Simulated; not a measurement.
# Magnetic state of SrCuO2 from several starts, part 2 of 3

A self-consistent run ends on one state, which hangs on the start. Several orders of SrCuO2 are therefore started and their energies compared.

Plane-wave spin-polarised DFT; first run at PBEsol with U = 6 eV on Cu d; each input names its own settings.

So far, largest site moment (μB): step 4 (run 3 (antiferro q=(0,0,1/2) +−+−)) 0.493.

### 5. Order 4, typed as antiferro q=(0,1/2,1/2) +−+−

Level of this step: PBEsol with U = 6 eV on Cu d; plane-wave spin-polarised DFT, collinear, default PAW files, self-consistent single point.

The density is converged from the given moments; the state reached depends on that start.

To compare like with like, the orbital state of the lowest run so far is carried over.

This order needs a doubled cell of 16 atoms.

This run holds the same structure in another cell (b 8.364 → 16.729 Å, c 7.836 → 9.237 Å, α 90.0 → 25.1°, β 90.0 → 145.4°).

Contents of input.yaml:

```yaml
crystal:
  lattice:
    - [1.7885, -8.171, 0.0]
    - [3.577, 16.342, 0.0]
    - [1.7885, 8.171, 3.9182]
  atoms:
    - { symbol: Sr, position: [0.68, 0.035, 0.25] }
    - { symbol: Sr, position: [0.68, 0.535, 0.25] }
    - { symbol: Sr, position: [0.32, 0.965, 0.75] }
    - { symbol: Sr, position: [0.32, 0.465, 0.75] }
    - { symbol: Cu, position: [0.938, 0.906, 0.25], spin: 1.0 }
    - { symbol: Cu, position: [0.938, 0.406, 0.25], spin: -1.0 }
    - { symbol: Cu, position: [0.062, 0.094, 0.75], spin: 1.0 }
    - { symbol: Cu, position: [0.062, 0.594, 0.75], spin: -1.0 }
    - { symbol: O, position: [0.058, 0.346, 0.25] }
    - { symbol: O, position: [0.058, 0.846, 0.25] }
    - { symbol: O, position: [0.942, 0.654, 0.75] }
    - { symbol: O, position: [0.942, 0.154, 0.75] }
    - { symbol: O, position: [0.819, 0.9655, 0.25] }
    - { symbol: O, position: [0.819, 0.4655, 0.25] }
    - { symbol: O, position: [0.181, 0.0345, 0.75] }
    - { symbol: O, position: [0.181, 0.5345, 0.75] }
magnetization:
  spin_polarized: true
kpoints:
  mp_grid: { grid: [6, 3, 6] }
hamiltonian:
  xc: pbesol
  hubbard:
    occupation_matrices:
      a2_more:
        matrix:
          - [0.9755, 0.0, 0.0, -0.0034, 0.0]
          - [0.0, 0.998, 0.0, 0.0, 0.0]
          - [0.0, 0.0, 0.9974, 0.0, 0.0]
          - [-0.0034, 0.0, 0.0, 0.9769, 0.0]
          - [0.0, 0.0, 0.0, 0.0, 0.9977]
      a2_less:
        matrix:
          - [0.6411, 0.0, 0.0002, -0.1981, 0.0]
          - [0.0, 0.998, 0.0, 0.0, 0.0]
          - [0.0002, 0.0, 0.9975, 0.0, 0.0]
          - [-0.1981, 0.0, 0.0, 0.8599, 0.0]
          - [0.0, 0.0, 0.0, 0.0, 0.9976]
      a3_more:
        matrix:
          - [0.9755, 0.0, 0.0, -0.0034, 0.0]
          - [0.0, 0.998, 0.0, 0.0, 0.0]
          - [0.0, 0.0, 0.9974, 0.0, 0.0]
          - [-0.0034, 0.0, 0.0, 0.9769, 0.0]
          - [0.0, 0.0, 0.0, 0.0, 0.9977]
      a3_less:
        matrix:
          - [0.6411, 0.0, 0.0002, -0.1981, 0.0]
          - [0.0, 0.998, 0.0, 0.0, 0.0]
          - [0.0002, 0.0, 0.9975, 0.0, 0.0]
          - [-0.1981, 0.0, 0.0, 0.8599, 0.0]
          - [0.0, 0.0, 0.0, 0.0, 0.9976]
    sites:
      - { site: 4, l: d, u_eff: 6.0, starting_ns: [{ spin: up, occupation_matrix: a2_more }, { spin: down, occupation_matrix: a2_less }] }
      - { site: 5, l: d, u_eff: 6.0, starting_ns: [{ spin: up, occupation_matrix: a2_less }, { spin: down, occupation_matrix: a2_more }] }
      - { site: 6, l: d, u_eff: 6.0, starting_ns: [{ spin: up, occupation_matrix: a3_more }, { spin: down, occupation_matrix: a3_less }] }
      - { site: 7, l: d, u_eff: 6.0, starting_ns: [{ spin: up, occupation_matrix: a3_less }, { spin: down, occupation_matrix: a3_more }] }
    projectors: ortho-atomic
scf:
  occupations: { method: fermi_dirac, width: 0.1 }
  lower_state_search: "off"
checkpoint:
  write: ground.run
  compress: false
  write_wavefunctions: false
  write_every: 100000
```

Launch:

```sh
dft run input.yaml --threads 4 --pin off --max-ram 15360MiB --backend cpu --events-out ev --progress --plain --runs-dir out
```

Numbers of over 12 decimals in the logs are rounded to 6 here.

The log of the run:

```text
[...]
Crystal: 16 atoms, lattice volume = 229.040 Å³
Basis set: ecut = 420 eV, 4455 PW (Γ), FFT grids on a1+a2−a3, −a1−a3, −a1
Bands: 101, of which v1, the nominal top of the filled ones, is band 82 counted from 1 (81 counted from 0)
Symmetry: 2 space group operations
[...]
k-points: 56 of 108
[...]
Starting moments: Σ|m| = 4 μB on 4 of 16 sites
[...]
--- Specified on-site occupations, and those of the state reported ---
  electrons in the specified blocks: 37.7584 specified, 37.7591 found
  site 5 (l=d) ↑: largest change of an orbital's occupation 0.0004; electrons 4.4941 specified, 4.4941 found; spectral distance 0.0002
[...]
site 4 (l=d) ↓: largest change of an orbital's occupation 0.0004; electrons 4.4941 specified, 4.4941 found; spectral distance 0.0002
[...]
Occupation matrices written to <dir>
[key lines of the parts left out:]
SCF converged after 22 iterations
Magnetization: 0.0000 μB (82.0000 up, 82.0000 down)
Free energy (F): -44813.202927 eV
Fermi energy:    9.365276 eV
```

The job ended after 43 s (4 threads of Arm Neoverse V2, shared host; peak memory 2.1 GiB).

The run ends antiferromagnetic, with moments up to 0.493 μB, 30.1 meV an atom below the first run in free energy.

### 6. Order 5, typed as antiferro q=(0,1/2,0) +−+−

A self-consistent run from these starting moments shows which magnetic state they lead to.

The shells start from the occupation matrices of the lowest run so far, in the hope that the orders share one orbital state.

This order needs a doubled cell of 16 atoms.

This run holds the same structure in another cell (c 9.237 → 3.918 Å, α 25.1 → 90.0°, β 145.4 → 90.0°).

Contents of input.yaml:

```yaml
crystal:
  lattice:
    - [1.7885, -8.171, 0.0]
    - [3.577, 16.342, 0.0]
    - [0.0, 0.0, 3.9182]
  atoms:
    - { symbol: Sr, position: [0.68, 0.16, 0.25] }
    - { symbol: Sr, position: [0.68, 0.66, 0.25] }
    - { symbol: Sr, position: [0.32, 0.34, 0.75] }
    - { symbol: Sr, position: [0.32, 0.84, 0.75] }
    - { symbol: Cu, position: [0.938, 0.031, 0.25], spin: 1.0 }
    - { symbol: Cu, position: [0.938, 0.531, 0.25], spin: -1.0 }
    - { symbol: Cu, position: [0.062, 0.469, 0.75], spin: 1.0 }
    - { symbol: Cu, position: [0.062, 0.969, 0.75], spin: -1.0 }
    - { symbol: O, position: [0.058, 0.471, 0.25] }
    - { symbol: O, position: [0.058, 0.971, 0.25] }
    - { symbol: O, position: [0.942, 0.029, 0.75] }
    - { symbol: O, position: [0.942, 0.529, 0.75] }
    - { symbol: O, position: [0.819, 0.0905, 0.25] }
    - { symbol: O, position: [0.819, 0.5905, 0.25] }
    - { symbol: O, position: [0.181, 0.4095, 0.75] }
    - { symbol: O, position: [0.181, 0.9095, 0.75] }
magnetization:
  spin_polarized: true
kpoints:
  mp_grid: { grid: [6, 3, 6] }
hamiltonian:
  xc: pbesol
  hubbard:
    occupation_matrices:
      a2_more:
        matrix:
          - [0.9755, 0.0, 0.0, -0.0034, 0.0]
          - [0.0, 0.998, 0.0, 0.0, 0.0]
          - [0.0, 0.0, 0.9974, 0.0, 0.0]
          - [-0.0034, 0.0, 0.0, 0.9771, 0.0]
          - [0.0, 0.0, 0.0, 0.0, 0.9977]
      a2_less:
        matrix:
          - [0.641, 0.0, -0.0002, -0.198, 0.0]
          - [0.0, 0.998, 0.0, 0.0, 0.0]
          - [-0.0002, 0.0, 0.9975, -0.0001, 0.0]
          - [-0.198, 0.0, -0.0001, 0.8598, 0.0]
          - [0.0, 0.0, 0.0, 0.0, 0.9977]
      a3_more:
        matrix:
          - [0.9755, 0.0, 0.0, -0.0034, 0.0]
          - [0.0, 0.998, 0.0, 0.0, 0.0]
          - [0.0, 0.0, 0.9974, 0.0, 0.0]
          - [-0.0034, 0.0, 0.0, 0.9771, 0.0]
          - [0.0, 0.0, 0.0, 0.0, 0.9977]
      a3_less:
        matrix:
          - [0.641, 0.0, -0.0002, -0.198, 0.0]
          - [0.0, 0.998, 0.0, 0.0, 0.0]
          - [-0.0002, 0.0, 0.9975, -0.0001, 0.0]
          - [-0.198, 0.0, -0.0001, 0.8598, 0.0]
          - [0.0, 0.0, 0.0, 0.0, 0.9977]
    sites:
      - { site: 4, l: d, u_eff: 6.0, starting_ns: [{ spin: up, occupation_matrix: a2_more }, { spin: down, occupation_matrix: a2_less }] }
      - { site: 5, l: d, u_eff: 6.0, starting_ns: [{ spin: up, occupation_matrix: a2_less }, { spin: down, occupation_matrix: a2_more }] }
      - { site: 6, l: d, u_eff: 6.0, starting_ns: [{ spin: up, occupation_matrix: a3_more }, { spin: down, occupation_matrix: a3_less }] }
      - { site: 7, l: d, u_eff: 6.0, starting_ns: [{ spin: up, occupation_matrix: a3_less }, { spin: down, occupation_matrix: a3_more }] }
    projectors: ortho-atomic
scf:
  occupations: { method: fermi_dirac, width: 0.1 }
  lower_state_search: "off"
checkpoint:
  write: ground.run
  compress: false
  write_wavefunctions: false
  write_every: 100000
```

The log of the run:

```text
[...]
Free energy (F): -44812.591628 eV
[...]
Internal energy: -44812.484659 eV  (E = F + TS)
E sigma→0 (E₀):  -44812.538143 eV
Entropy (-TS):   -0.106969 eV (-6.686 meV/atom)
Fermi energy:    9.266090 eV
[...]
--- Specified on-site occupations, and those of the state reported ---
  electrons in the specified blocks: 37.7588 specified, 37.8935 found
[...]
Occupation matrices written to <dir>
[key lines of the parts left out:]
SCF converged after 21 iterations
Magnetization: 0.0000 μB (82.0000 up, 82.0000 down)
```

Elapsed: 38 s, on 4 threads; peak memory 2.1 GiB; 2.5 min of CPU time.

The run ends antiferromagnetic, with moments up to 0.409 μB, 8.12 meV an atom above the first run in free energy.

### 7. Order 6, typed as antiferro q=(0,1/2,0) +−−+

To compare like with like, the orbital state of the lowest run so far is carried over.

This order needs a doubled cell of 16 atoms.

input.yaml, as its differences from that of step 6:

```diff
@@ -12,4 +12,4 @@
     - { symbol: Cu, position: [0.938, 0.531, 0.25], spin: -1.0 }
-    - { symbol: Cu, position: [0.062, 0.469, 0.75], spin: 1.0 }
-    - { symbol: Cu, position: [0.062, 0.969, 0.75], spin: -1.0 }
+    - { symbol: Cu, position: [0.062, 0.469, 0.75], spin: -1.0 }
+    - { symbol: Cu, position: [0.062, 0.969, 0.75], spin: 1.0 }
     - { symbol: O, position: [0.058, 0.471, 0.25] }
@@ -61,4 +61,4 @@
       - { site: 5, l: d, u_eff: 6.0, starting_ns: [{ spin: up, occupation_matrix: a2_less }, { spin: down, occupation_matrix: a2_more }] }
-      - { site: 6, l: d, u_eff: 6.0, starting_ns: [{ spin: up, occupation_matrix: a3_more }, { spin: down, occupation_matrix: a3_less }] }
-      - { site: 7, l: d, u_eff: 6.0, starting_ns: [{ spin: up, occupation_matrix: a3_less }, { spin: down, occupation_matrix: a3_more }] }
+      - { site: 6, l: d, u_eff: 6.0, starting_ns: [{ spin: up, occupation_matrix: a3_less }, { spin: down, occupation_matrix: a3_more }] }
+      - { site: 7, l: d, u_eff: 6.0, starting_ns: [{ spin: up, occupation_matrix: a3_more }, { spin: down, occupation_matrix: a3_less }] }
     projectors: ortho-atomic
```

The log of the run:

```text
[...]
Crystal: 16 atoms, lattice volume = 229.040 Å³
Basis set: ecut = 420 eV, 4473 PW (Γ), FFT grids on a1, 2a1+a2, a3
Bands: 101, of which v1, the nominal top of the filled ones, is band 82 counted from 1 (81 counted from 0)
Symmetry: 2 space group operations
k-points: 56 of 108
[...]
Starting moments: Σ|m| = 4 μB on 4 of 16 sites
[...]
Free energy (F): -44812.611471 eV
[...]
Internal energy: -44812.493262 eV  (E = F + TS)
E sigma→0 (E₀):  -44812.552367 eV
Entropy (-TS):   -0.118208 eV (-7.388 meV/atom)
Fermi energy:    9.270117 eV
[...]
--- Specified on-site occupations, and those of the state reported ---
  electrons in the specified blocks: 37.7588 specified, 37.9023 found
[...]
Occupation matrices written to <dir>
[key lines of the parts left out:]
SCF converged after 21 iterations
Magnetization: 0.0000 μB (82.0000 up, 82.0000 down)
```

Elapsed: 37 s, on 4 threads; peak memory 2.1 GiB; 2.4 min of CPU time.

The run ends antiferromagnetic, with moments up to 0.403 μB, 6.88 meV an atom above the first run in free energy.

### 8. Start 7: antiferro q=(0,0,1/2) +−+−

The same order again, its shells started from the orbital state of the lowest run.

Contents of input.yaml:

```yaml
crystal:
  lattice:
    - [1.7885, -8.171, 0.0]
    - [1.7885, 8.171, 0.0]
    - [0.0, 0.0, 7.8364]
  atoms:
    - { symbol: Sr, position: [0.68, 0.32, 0.125] }
    - { symbol: Sr, position: [0.68, 0.32, 0.625] }
    - { symbol: Sr, position: [0.32, 0.68, 0.375] }
    - { symbol: Sr, position: [0.32, 0.68, 0.875] }
    - { symbol: Cu, position: [0.938, 0.062, 0.125], spin: 1.0 }
    - { symbol: Cu, position: [0.938, 0.062, 0.625], spin: -1.0 }
    - { symbol: Cu, position: [0.062, 0.938, 0.375], spin: 1.0 }
    - { symbol: Cu, position: [0.062, 0.938, 0.875], spin: -1.0 }
    - { symbol: O, position: [0.058, 0.942, 0.125] }
    - { symbol: O, position: [0.058, 0.942, 0.625] }
    - { symbol: O, position: [0.942, 0.058, 0.375] }
    - { symbol: O, position: [0.942, 0.058, 0.875] }
    - { symbol: O, position: [0.819, 0.181, 0.125] }
    - { symbol: O, position: [0.819, 0.181, 0.625] }
    - { symbol: O, position: [0.181, 0.819, 0.375] }
    - { symbol: O, position: [0.181, 0.819, 0.875] }
magnetization:
  spin_polarized: true
kpoints:
  mp_grid: { grid: [6, 6, 3] }
hamiltonian:
  xc: pbesol
  hubbard:
    occupation_matrices:
      a2_more:
        matrix:
          - [0.9755, 0.0, 0.0, -0.0034, 0.0]
          - [0.0, 0.998, 0.0, 0.0, 0.0]
          - [0.0, 0.0, 0.9974, 0.0, 0.0]
          - [-0.0034, 0.0, 0.0, 0.9771, 0.0]
          - [0.0, 0.0, 0.0, 0.0, 0.9977]
      a2_less:
        matrix:
          - [0.641, 0.0, -0.0002, -0.198, 0.0]
          - [0.0, 0.998, 0.0, 0.0, 0.0]
          - [-0.0002, 0.0, 0.9975, -0.0001, 0.0]
          - [-0.198, 0.0, -0.0001, 0.8598, 0.0]
          - [0.0, 0.0, 0.0, 0.0, 0.9977]
      a3_more:
        matrix:
          - [0.9755, 0.0, 0.0, -0.0034, 0.0]
          - [0.0, 0.998, 0.0, 0.0, 0.0]
          - [0.0, 0.0, 0.9974, 0.0, 0.0]
          - [-0.0034, 0.0, 0.0, 0.9771, 0.0]
          - [0.0, 0.0, 0.0, 0.0, 0.9977]
      a3_less:
        matrix:
          - [0.641, 0.0, -0.0002, -0.198, 0.0]
          - [0.0, 0.998, 0.0, 0.0, 0.0]
          - [-0.0002, 0.0, 0.9975, -0.0001, 0.0]
          - [-0.198, 0.0, -0.0001, 0.8598, 0.0]
          - [0.0, 0.0, 0.0, 0.0, 0.9977]
    sites:
      - { site: 4, l: d, u_eff: 6.0, starting_ns: [{ spin: up, occupation_matrix: a2_more }, { spin: down, occupation_matrix: a2_less }] }
      - { site: 5, l: d, u_eff: 6.0, starting_ns: [{ spin: up, occupation_matrix: a2_less }, { spin: down, occupation_matrix: a2_more }] }
      - { site: 6, l: d, u_eff: 6.0, starting_ns: [{ spin: up, occupation_matrix: a3_more }, { spin: down, occupation_matrix: a3_less }] }
      - { site: 7, l: d, u_eff: 6.0, starting_ns: [{ spin: up, occupation_matrix: a3_less }, { spin: down, occupation_matrix: a3_more }] }
    projectors: ortho-atomic
scf:
  occupations: { method: fermi_dirac, width: 0.1 }
  lower_state_search: "off"
checkpoint:
  write: ground.run
  compress: false
  write_wavefunctions: false
  write_every: 100000
```

The log of the run:

```text
[...]
Crystal: 16 atoms, lattice volume = 229.040 Å³
Basis set: ecut = 420 eV, 4425 PW (Γ), FFT grids on a1+a2, a2, a3
Bands: 101, of which v1, the nominal top of the filled ones, is band 82 counted from 1 (81 counted from 0)
Symmetry: 4 space group operations
[...]
k-points: 34 of 108
[...]
Starting moments: Σ|m| = 4 μB on 4 of 16 sites
[...]
Free energy (F): -44813.202472 eV
[...]
Internal energy: -44813.201510 eV  (E = F + TS)
E sigma→0 (E₀):  -44813.201991 eV
Entropy (-TS):   -0.000962 eV (-0.060 meV/atom)
Fermi energy:    9.366790 eV
[...]
--- Specified on-site occupations, and those of the state reported ---
  electrons in the specified blocks: 37.7588 specified, 37.7593 found
[...]
Occupation matrices written to <dir>
[key lines of the parts left out:]
SCF converged after 22 iterations
Magnetization: 0.0000 μB (82.0000 up, 82.0000 down)
```

Elapsed: 28 s, on 4 threads; peak memory 1.6 GiB; 1.8 min of CPU time.

The run ends antiferromagnetic, with moments up to 0.493 μB, 30.1 meV an atom below the first run in free energy.

It ends on the same state as the earlier run of this order.

(Continued in part 3 of 3.)

[Logs and program files are shortened in this print: banners, set-up blocks, solver, clock and traceback lines can be left out without a mark of their own.]

[Logs are printed without paths, hosts, clocks, repeated set-up lines and the standing remarks that a program may print on its own settings, such as how far it seeks lower states.]

[Hosts, paths, dates, database ids (printed as entryN), source tags and the programs' standing remarks are cut or masked in the printed files.]

[Where a cell is said to come from a database of computed structures, the database is the Materials Project.]
